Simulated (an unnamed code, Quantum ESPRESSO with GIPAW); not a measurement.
**Solid-state NMR of CO2 by GIPAW**

What would the 13C NMR spectrum of CO2 look like, and which site gives which line?

Main program and level: Quantum ESPRESSO with GIPAW 8.0dev (patched build); DFT, PBEsol, plane-wave PAW (pslibrary 1.0.0 recipes), scalar-relativistic, GIPAW; a patched development version of the program.

## Step 1: The structure

The structure is trigonal, space group R-3c (No. 167). Conventional cell: a = 9.783 Å, b = 9.783 Å, c = 12.155 Å, α = 90.00°, β = 90.00°, γ = 120.00°. Nearest to O lie 1 C at 1.17 Å. Nearest to C lie 2 O at 1.17 Å. C has 2 O at 1.17 Å nearest. Farther neighbours and most contacts between anions are not listed.

The cell is a computed entry of the Materials Project; it need not be the form that is stable at ambient conditions.

This structure had its atoms relaxed beforehand (DFT, PBEsol, plane-wave PAW (pslibrary 1.0.0 recipes), Quantum ESPRESSO with GIPAW), starting from the database entry, since shieldings follow bond lengths closely.

## Step 2: Self-consistent run

GIPAW is a response on top of the ground state, so the wavefunctions come first. Their errors pass straight into the induced current, hence the tight threshold. No empty states are asked for: the response is solved without them. The mesh has a spacing of 0.31 Å⁻¹ at most. The PAW files were made with ld1.x from the pslibrary 1.0.0 recipes, with GIPAW reconstruction switched on.

Contents of scf.in:

```
&control
  calculation = 'scf'
  prefix = 'x'
  outdir = './tmp/'
  pseudo_dir = './'
/
&system
  ibrav = 0
  nat = 24
  ntyp = 2
  ecutwfc = 55
  ecutrho = 330
  nbnd = 64
/
&electrons
  conv_thr = 1.0d-10
  mixing_beta = 0.7
  electron_maxstep = 100
/
ATOMIC_SPECIES
  O 15.999 O.pbesol-n-kjpaw_psl.1.0.0-gipaw.UPF
  C 12.011 C.pbesol-n-kjpaw_psl.1.0.0-gipaw.UPF
CELL_PARAMETERS angstrom
  4.89174840 2.82425226 4.05182700
  -4.89174840 2.82425226 4.05182700
  0.00000000 -5.64850451 4.05182700
ATOMIC_POSITIONS crystal
  O 0.83996549 0.90113351 0.39683173
  O 0.39683173 0.83996549 0.90113351
  O 0.90113351 0.39683173 0.83996549
  O 0.89683173 0.40113351 0.33996549
  O 0.33996549 0.89683173 0.40113351
  O 0.40113351 0.33996549 0.89683173
  O 0.16003451 0.09886649 0.60316827
  O 0.60316827 0.16003451 0.09886649
  O 0.09886649 0.60316827 0.16003451
  O 0.10316827 0.59886649 0.66003451
  O 0.66003451 0.10316827 0.59886649
  O 0.59886649 0.66003451 0.10316827
  O 0.59627452 0.59627452 0.59627452
  O 0.09627452 0.09627452 0.09627452
  O 0.40372548 0.40372548 0.40372548
  O 0.90372548 0.90372548 0.90372548
  C 0.25000000 0.99785141 0.50214859
  C 0.50214859 0.25000000 0.99785141
  C 0.99785141 0.50214859 0.25000000
  C 0.00214859 0.49785141 0.75000000
  C 0.75000000 0.00214859 0.49785141
  C 0.49785141 0.75000000 0.00214859
  C 0.50000000 0.50000000 0.50000000
  C -0.00000000 0.00000000 -0.00000000
K_POINTS automatic
  3 3 3 0 0 0
```

Launch:

```console
$ mpirun -np 4 pw.x -nk 4 -in scf.in > scf.out
```

Log:

```text
using ibrav=0 with symmetry is DISCOURAGED, use correct ibrav instead

     bravais-lattice index     =            0
     lattice parameter (alat)  =      13.1364  a.u.
     unit-cell volume          =    2266.5554 (a.u.)^3
     number of atoms/cell      =           24
     number of atomic types    =            2
     number of electrons       =       128.00
     number of Kohn-Sham states=           64
     kinetic-energy cutoff     =      55.0000  Ry
     charge density cutoff     =     330.0000  Ry
     scf convergence threshold =      1.0E-10
     mixing beta               =       0.7000
     number of iterations used =            8  plain     mixing
     Exchange-correlation= SLA-PW-PSX-PSC
                           (   1   4  10   8   0   0   0)
[...]
O                 6.00    15.99900     O ( 1.00)
     C                 4.00    12.01100     C ( 1.00)

     12 Sym. Ops., with inversion, found ( 6 have fractional translation)
[...]
number of k points=     6
[...]
Dense  grid:   229335 G-vectors     FFT dimensions: (  80,  80,  80)

     Smooth grid:   124891 G-vectors     FFT dimensions: (  64,  64,  64)

     Check: negative core charge=   -0.000008

     Initial potential from superposition of free atoms

     starting charge     127.9996, renormalised to     128.0000
     Starting wfcs are   96 randomized atomic wfcs

     Self-consistent Calculation

     iteration #  1     ecut=    55.00 Ry     beta= 0.70
     Davidson diagonalization with overlap
     ethr =  1.00E-02,  avg # of iterations =  2.5

     total energy              =    -800.97035481 Ry
     estimated scf accuracy    <       3.32116732 Ry

     iteration #  2     ecut=    55.00 Ry     beta= 0.70
     Davidson diagonalization with overlap
     ethr =  2.59E-03,  avg # of iterations = 11.3

     total energy              =    -802.83728834 Ry
     estimated scf accuracy    <       3.77757047 Ry

     iteration #  3     ecut=    55.00 Ry     beta= 0.70
     Davidson diagonalization with overlap
     ethr =  2.59E-03,  avg # of iterations =  1.2

     total energy              =    -802.00105566 Ry
     estimated scf accuracy    <       1.24825171 Ry

[...]
c_bands: 5 eigenvalues not converged on the other pools
[...]
total energy              =    -803.42486816 Ry
[...]
iteration # 57     ecut=    55.00 Ry     beta= 0.70
     Davidson diagonalization with overlap
     ethr =  1.00E-13,  avg # of iterations =  1.3

     total energy              =    -803.42486816 Ry
     estimated scf accuracy    <          1.8E-10 Ry

     iteration # 58     ecut=    55.00 Ry     beta= 0.70
     Davidson diagonalization with overlap
     ethr =  1.00E-13,  avg # of iterations =  1.5

     End of self-consistent calculation
     [one-electron energies left out]

!    total energy              =    -803.42486816 Ry
     total all-electron energy =     -3007.453963 Ry
     estimated scf accuracy    <          7.0E-11 Ry

     The total energy is the sum of the following terms:
     one-electron contribution =    -350.79840107 Ry
     hartree contribution      =     227.47907125 Ry
     xc contribution           =    -152.36911599 Ry
     ewald contribution        =    -333.59292668 Ry
     one-center paw contrib.   =    -194.14349567 Ry

     convergence has been achieved in  58 iterations
[...]
JOB DONE.
```

The job ended after 8.7 min (4 MPI ranks of Arm Neoverse V1, shared host; peak memory 1.3 GiB; 35 min of CPU time).

It converged in 58 cycles to an estimated accuracy of 7e-11 Ry, on 6 irreducible k-points.

## Step 3: Shieldings

A uniform field breaks periodicity, so gipaw.x applies it as a wave of small q and takes the limit. It solves for the first-order states, builds the induced current and gets the field at each nucleus by Biot–Savart; the PAW spheres add what the smooth waves miss near the nuclei. pawproj makes the reconstruction use the PAW data sets' own projectors.

Contents of nmr.in:

```
&inputgipaw
  job = 'nmr'
  prefix = 'x'
  tmp_dir = './tmp/'
  restart_mode = 'from_scratch'
  verbosity = 'low'
  q_gipaw = 0.01
  spline_ps = .true.
  conv_threshold = 1.0d-11
  use_nmr_macroscopic_shape = .false.
  pawproj(1) = .true.
  pawproj(2) = .true.
/
```

Launch:

```console
$ mpirun -np 4 gipaw.x -in nmr.in > nmr.out
```

Log:

```text
[banner, memory and clock lines left out]
[a note of our patched build left out]

     Parallelizing q-star over 1 images

     IMPORTANT: XC functional enforced from input :
     Exchange-correlation= PBESOL
                           (   1   4  10   8   0   0   0)
     Any further DFT definition will be discarded
     Please, verify this is what you really want

     Check: negative core charge=   -0.000008
[...]
WARNING: some symmetry operations do not permute x, y and z, so the susceptibility and the shape term are
     wrong: all shieldings move alike (in wurtzite BN nosym gave 13 and 6 ppm more at 3 and 6 points an axis).
     Run pw.x with nosym, and raise the mesh until the susceptibility stays

     alpha_pv=     41.2825 eV

     spline_ps is .false., expect some extrapolation errors

     q-space interpolation up to    66.00 Rydberg

     GIPAW job: nmr
     NMR macroscopic correction: no
[...]
Computing the magnetic susceptibility     isolve=0    ethr=  0.1000E-10
     Starting from scratch
     k-point #    1 of     6      pool #  1    cpu time:       0.9
[...]
End of magnetic susceptibility calculation

     f-sum rule (1st term):
          -119.9655         -0.0000         -0.0000
             0.0000       -119.9655          0.0000
             0.0000          0.0000       -119.9740

     f-sum rule (2nd term):
            -2.8540          0.0000         -0.0000
            -0.0000         -2.8540          0.0000
            -0.0000          0.0000         -2.8455

     f-sum rule (should be  -122.8128):
          -122.8196         -0.0000         -0.0000
             0.0000       -122.8196          0.0000
             0.0000          0.0000       -122.8196

[... susceptibilities left out ...]
     Contributions to the NMR chemical shifts: -------------------------------

     Macroscopic shape contribution in ppm:                    0.00
             0.0000          0.0000          0.0000
             0.0000          0.0000          0.0000
             0.0000          0.0000          0.0000

     Core contribution in ppm:

     Atom  1  O   pos: ( -0.043044  0.384925  1.246143)  core sigma:         270.50
     Atom  2  O   pos: ( -0.311833 -0.229740  1.246143)  core sigma:         270.50
     Atom  3  O   pos: (  0.354877 -0.155186  1.246143)  core sigma:         270.50
     Atom  4  O   pos: (  0.348823  0.251096  0.954707)  core sigma:         270.50
     Atom  5  O   pos: ( -0.391867  0.176542  0.954707)  core sigma:         270.50
     Atom  6  O   pos: (  0.043044 -0.427637  0.954707)  core sigma:         270.50
     Atom  7  O   pos: (  0.043044 -0.384925  0.502477)  core sigma:         270.50
     Atom  8  O   pos: (  0.311833  0.229740  0.502477)  core sigma:         270.50
     Atom  9  O   pos: ( -0.354877  0.155186  0.502477)  core sigma:         270.50
     Atom 10  O   pos: ( -0.348823 -0.251096  0.793914)  core sigma:         270.50
[...]
Atom 15  O   pos: ( -0.000000  0.000000  0.705963)  core sigma:         270.50
     Atom 16  O   pos: ( -0.000000  0.000000  1.580273)  core sigma:         270.50
     Atom 17  C   pos: ( -0.526263  0.098952  1.020029)  core sigma:         199.99
     Atom 18  C   pos: (  0.177437 -0.505233  1.020029)  core sigma:         199.99
     Atom 19  C   pos: (  0.348826  0.406281  1.020029)  core sigma:         199.99
     Atom 20  C   pos: ( -0.348826 -0.406281  0.728592)  core sigma:         199.99
     Atom 21  C   pos: (  0.526263 -0.098952  0.728592)  core sigma:         199.99
     Atom 22  C   pos: ( -0.177437  0.505233  0.728592)  core sigma:         199.99
     Atom 23  C   pos: (  0.000000  0.000000  0.874310)  core sigma:         199.99
     Atom 24  C   pos: ( -0.000000  0.000000  0.000000)  core sigma:         199.99

     Bare contribution in ppm:

     Atom  1  O   pos: ( -0.043044  0.384925  1.246143)  bare sigma:          48.66
[...]
Atom  2  O   pos: ( -0.311833 -0.229740  1.246143)  bare sigma:          48.66
[...]
Atom  3  O   pos: (  0.354877 -0.155186  1.246143)  bare sigma:          48.66
[...]
Atom  4  O   pos: (  0.348823  0.251096  0.954707)  bare sigma:          48.66
[...]
Atom  5  O   pos: ( -0.391867  0.176542  0.954707)  bare sigma:          48.66
[...]
Atom  6  O   pos: (  0.043044 -0.427637  0.954707)  bare sigma:          48.66
[...]
Atom  7  O   pos: (  0.043044 -0.384925  0.502477)  bare sigma:          48.66
[...]
Atom  8  O   pos: (  0.311833  0.229740  0.502477)  bare sigma:          48.66
[...]
Atom  9  O   pos: ( -0.354877  0.155186  0.502477)  bare sigma:          48.66
[...]
Atom 10  O   pos: ( -0.348823 -0.251096  0.793914)  bare sigma:          48.66
[...]
Atom 15  O   pos: ( -0.000000  0.000000  0.705963)  bare sigma:          48.14
[...]
Atom 16  O   pos: ( -0.000000  0.000000  1.580273)  bare sigma:          48.14
[...]
Atom 17  C   pos: ( -0.526263  0.098952  1.020029)  bare sigma:         -54.72
[...]
Atom 21  C   pos: (  0.526263 -0.098952  0.728592)  para_oo sigma:          -1.00
[...]
Atom 22  C   pos: ( -0.177437  0.505233  0.728592)  para_oo sigma:          -1.00
[...]
Atom 23  C   pos: (  0.000000  0.000000  0.874310)  para_oo sigma:          -1.00
[...]
Atom 24  C   pos: ( -0.000000  0.000000  0.000000)  para_oo sigma:          -1.00
[...]
Paramagnetic US L_R Q_R contribution in ppm:

     Atom  1  O   pos: ( -0.043044  0.384925  1.246143)  para_lq sigma:        -207.03
[...]
Atom  2  O   pos: ( -0.311833 -0.229740  1.246143)  para_lq sigma:        -207.03
[...]
Atom  3  O   pos: (  0.354877 -0.155186  1.246143)  para_lq sigma:        -207.03
[...]
Atom  4  O   pos: (  0.348823  0.251096  0.954707)  para_lq sigma:        -207.03
[...]
Atom  5  O   pos: ( -0.391867  0.176542  0.954707)  para_lq sigma:        -207.03
[...]
Atom  6  O   pos: (  0.043044 -0.427637  0.954707)  para_lq sigma:        -207.03
[...]
Atom  7  O   pos: (  0.043044 -0.384925  0.502477)  para_lq sigma:        -207.03
[...]
Atom  8  O   pos: (  0.311833  0.229740  0.502477)  para_lq sigma:        -207.03
[...]
Atom  9  O   pos: ( -0.354877  0.155186  0.502477)  para_lq sigma:        -207.03
[...]
Atom 10  O   pos: ( -0.348823 -0.251096  0.793914)  para_lq sigma:        -207.03
[...]
Atom 15  O   pos: ( -0.000000  0.000000  0.705963)  para_lq sigma:        -206.97
[...]
Atom 16  O   pos: ( -0.000000  0.000000  1.580273)  para_lq sigma:        -206.97
[...]
Atom 17  C   pos: ( -0.526263  0.098952  1.020029)  para_lq sigma:         -27.51
[...]
Atom 18  C   pos: (  0.177437 -0.505233  1.020029)  para_lq sigma:         -27.51
[...]
Atom 19  C   pos: (  0.348826  0.406281  1.020029)  para_lq sigma:         -27.51
[...]
Atom 20  C   pos: ( -0.348826 -0.406281  0.728592)  para_lq sigma:         -27.51
[...]
Atom 21  C   pos: (  0.526263 -0.098952  0.728592)  para_lq sigma:         -27.51
[...]
Atom 22  C   pos: ( -0.177437  0.505233  0.728592)  para_lq sigma:         -27.51
[...]
Atom 23  C   pos: (  0.000000  0.000000  0.874310)  para_lq sigma:         -27.49
[...]
Atom 24  C   pos: ( -0.000000  0.000000  0.000000)  para_lq sigma:         -27.49
[...]
Total NMR chemical shifts in ppm: ---------------------------------------
     (adopting the Simpson convention for anisotropy and asymmetry)-----------

     Atom  1  O   pos: ( -0.043044  0.384925  1.246143)  Total sigma:         174.20
           267.8014        115.6007        -94.7689
           114.9593        136.2745        -54.1662
           -95.5688        -54.4616        118.5343

     O       1    anisotropy:    309.56    eta:    0.0181
[...]
Atom  2  O   pos: ( -0.311833 -0.229740  1.246143)  Total sigma:         174.20
[... its tensor is left out ...]
     Atom  3  O   pos: (  0.354877 -0.155186  1.246143)  Total sigma:         174.20
[... its tensor is left out ...]
     Atom  4  O   pos: (  0.348823  0.251096  0.954707)  Total sigma:         174.20
[... its tensor is left out ...]
     Atom  5  O   pos: ( -0.391867  0.176542  0.954707)  Total sigma:         174.20
[... its tensor is left out ...]
     Atom  6  O   pos: (  0.043044 -0.427637  0.954707)  Total sigma:         174.20
[... its tensor is left out ...]
     Atom  7  O   pos: (  0.043044 -0.384925  0.502477)  Total sigma:         174.20
[... its tensor is left out ...]
     Atom  8  O   pos: (  0.311833  0.229740  0.502477)  Total sigma:         174.20
[... its tensor is left out ...]
     Atom  9  O   pos: ( -0.354877  0.155186  0.502477)  Total sigma:         174.20
[... its tensor is left out ...]
     Atom 10  O   pos: ( -0.348823 -0.251096  0.793914)  Total sigma:         174.20
[... its tensor is left out ...]
     Atom 11  O   pos: (  0.391867 -0.176542  0.793914)  Total sigma:         174.20
[... its tensor is left out ...]
     Atom 12  O   pos: ( -0.043044  0.427637  0.793914)  Total sigma:         174.20
[... its tensor is left out ...]
     Atom 13  O   pos: ( -0.000000  0.000000  1.042658)  Total sigma:         172.36
            69.2786         -1.0311          0.0000
             1.0311         69.2786          0.0000
            -0.0000          0.0000        378.5263

     O      13    anisotropy:    309.25    eta:    0.0000
[...]
Atom 14  O   pos: (  0.000000  0.000000  0.168348)  Total sigma:         172.36
[... its tensor is left out ...]
     Atom 15  O   pos: ( -0.000000  0.000000  0.705963)  Total sigma:         172.36
[... its tensor is left out ...]
     Atom 16  O   pos: ( -0.000000  0.000000  1.580273)  Total sigma:         172.36
[... its tensor is left out ...]
     Atom 17  C   pos: ( -0.526263  0.098952  1.020029)  Total sigma:          38.06
           144.6873        128.9255       -107.5421
           128.9255         -4.1830        -62.0895
          -107.5976        -62.1215        -26.3142

     C      17    anisotropy:    349.42    eta:    0.0018
[...]
Atom 18  C   pos: (  0.177437 -0.505233  1.020029)  Total sigma:          38.06
[... its tensor is left out ...]
     Atom 19  C   pos: (  0.348826  0.406281  1.020029)  Total sigma:          38.06
[... its tensor is left out ...]
     Atom 20  C   pos: ( -0.348826 -0.406281  0.728592)  Total sigma:          38.06
[... its tensor is left out ...]
     Atom 21  C   pos: (  0.526263 -0.098952  0.728592)  Total sigma:          38.06
[... its tensor is left out ...]
     Atom 22  C   pos: ( -0.177437  0.505233  0.728592)  Total sigma:          38.06
[... its tensor is left out ...]
     Atom 23  C   pos: (  0.000000  0.000000  0.874310)  Total sigma:          38.26
           -77.9764         -0.6902         -0.0000
             0.6902        -77.9764          0.0000
            -0.0000          0.0000        270.7279

     C      23    anisotropy:    348.70    eta:    0.0000
[...]
Atom 24  C   pos: ( -0.000000  0.000000  0.000000)  Total sigma:          38.26
[... its tensor is left out ...]
```

Run time: 21 min. Hardware: 4 MPI ranks; peak memory 1.1 GiB; 85 min of CPU time.

The f-sum rule is met to 0.0068 of 122.8 (0.006 %). Converged shieldings require that this miss be small, but a small miss does not prove them. gipaw.x warns that with these symmetry operations the susceptibility and the shape term are unreliable; the other terms are not touched.

From the symmetric part of each tensor, with principal values σ11 ≤ σ22 ≤ σ33: σ_iso is their mean, the span is σ33 − σ11 and the skew 3(σ_iso − σ22)/span. (gipaw.x prints an anisotropy in another convention.)

```tsv
site	atom no.	atoms in cell	σ_iso (ppm)	span (ppm)	skew
O(1)	1	12	174.2	311.4	0.98
O(2)	13	4	172.4	309.2	1.00
C(1)	17	6	38.1	349.6	1.00
C(2)	23	2	38.3	348.7	1.00
```

The macroscopic shape term is switched off. For a spherical sample the valence susceptibility of this run would add about 7 ppm to every site, a rough estimate, since the susceptibility converges slowly and lacks part of the PAW terms, above all in hexagonal and trigonal cells. Differences within the crystal don't depend on it, but shieldings of different compounds can't be compared to better than a few ppm without it.

An axis of order three or more runs through O(2) and C(2), so two principal values coincide and the skew is ±1. In this run the largest span is that of C(1) (site symmetry 2), with principal values -78.6, -78.2 and 271.0 ppm. On O(1) the most shielded direction lies along its short bond to C: a field along the bond can't mix the bonding orbital with those across it, so the paramagnetic term is smallest there. On O(2) the most shielded direction lies along its short bond to C: a field along the bond can't mix the bonding orbital with those across it, so the paramagnetic term is smallest there.

(Continued in part 2 of 2.)

[Banner, clock, file and message-heading lines were taken out of the pw.x and gipaw.x logs.]

[Logs are printed without paths, hosts, clocks, repeated set-up lines and the standing remarks that a program may print on its own settings, such as how far it seeks lower states.]

[Hosts, paths, dates, database ids (printed as entryN), source tags and the programs' standing remarks are cut or masked in the printed files.]

[Where no reference line passes its bar on scatter, no shift is given, so a measured shift of this compound may stand uncompared.]
